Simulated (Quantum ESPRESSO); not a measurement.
## GaP: pressure against volume, fitted and tested on a withheld row

System: GaP, 1 Ga and 1 P in the cell, space group F-43m. From the study “GaP (F-43m): how pressure shifts the optical phonon”.

Method: DFT LDA, scalar-relativistic, plane waves, GBRV ultrasoft pseudopotentials (Quantum ESPRESSO 7.5). Settings shared by all rows: cutoff 55 Ry, 8×8×8 k-mesh, fixed occupations, SCF threshold 1.00e-12 Ry.

Each row is one run; the cell is scaled evenly and the fractional positions agree within 0.0002.

Results; the value marked ? is withheld (times on 4 MPI ranks of Intel Xeon Platinum 8375C at 2.90GHz (Ice Lake), shared host):

| volume (Å³/atom) | pressure (GPa) | time |
| --- | --- | --- |
| 18.383 | 6.66 | 9 s |
| 18.97 | 3.17 | 8 s |
| 19.557 | ? | 10 s |
| 20.143 | -2.31 | 8.6 s |
| 20.73 | -4.44 | 8.5 s |

Q: Fit the rows given and predict the pressure at volume = 19.557 Å³/atom.

**Law.** The bulk modulus is B = −dP/d ln V, and it changes with volume, so the pressure is fitted as a parabola in u = ln(V/19.557). In symbols, P = c0 + c1 u + c2 u², with pressure in GPa.

**Fit.** Least squares on 4 rows gives c0 = 0.20135, c1 = -91.5317 and c2 = 205.27.

| volume (Å³/atom) | u | computed | fit | computed − fit |
| --- | --- | --- | --- | --- |
| 18.383 | -0.061907 | 6.66 | 6.654 | 0.006 |
| 18.97 | -0.030474 | 3.17 | 3.181 | -0.011 |
| 20.143 | 0.029524 | -2.31 | -2.322 | 0.012 |
| 20.73 | 0.058249 | -4.44 | -4.434 | -0.006 |

At V = 19.557, where u = 0, the slope gives B = −dP/d ln V = 91.5 GPa. The fit crosses zero pressure at u = 0.00221, V = 19.6 Å³/atom.

**Prediction.** At volume = 19.557 Å³/atom, u = 0, so the law predicts 0.201 GPa. The computed value is 0.21 GPa, 0.009 above the prediction. The row lies between fitted rows, so this is an interpolation.

[Hosts, paths, dates, database ids (printed as entryN), source tags and the programs' standing remarks are cut or masked in the printed files.]
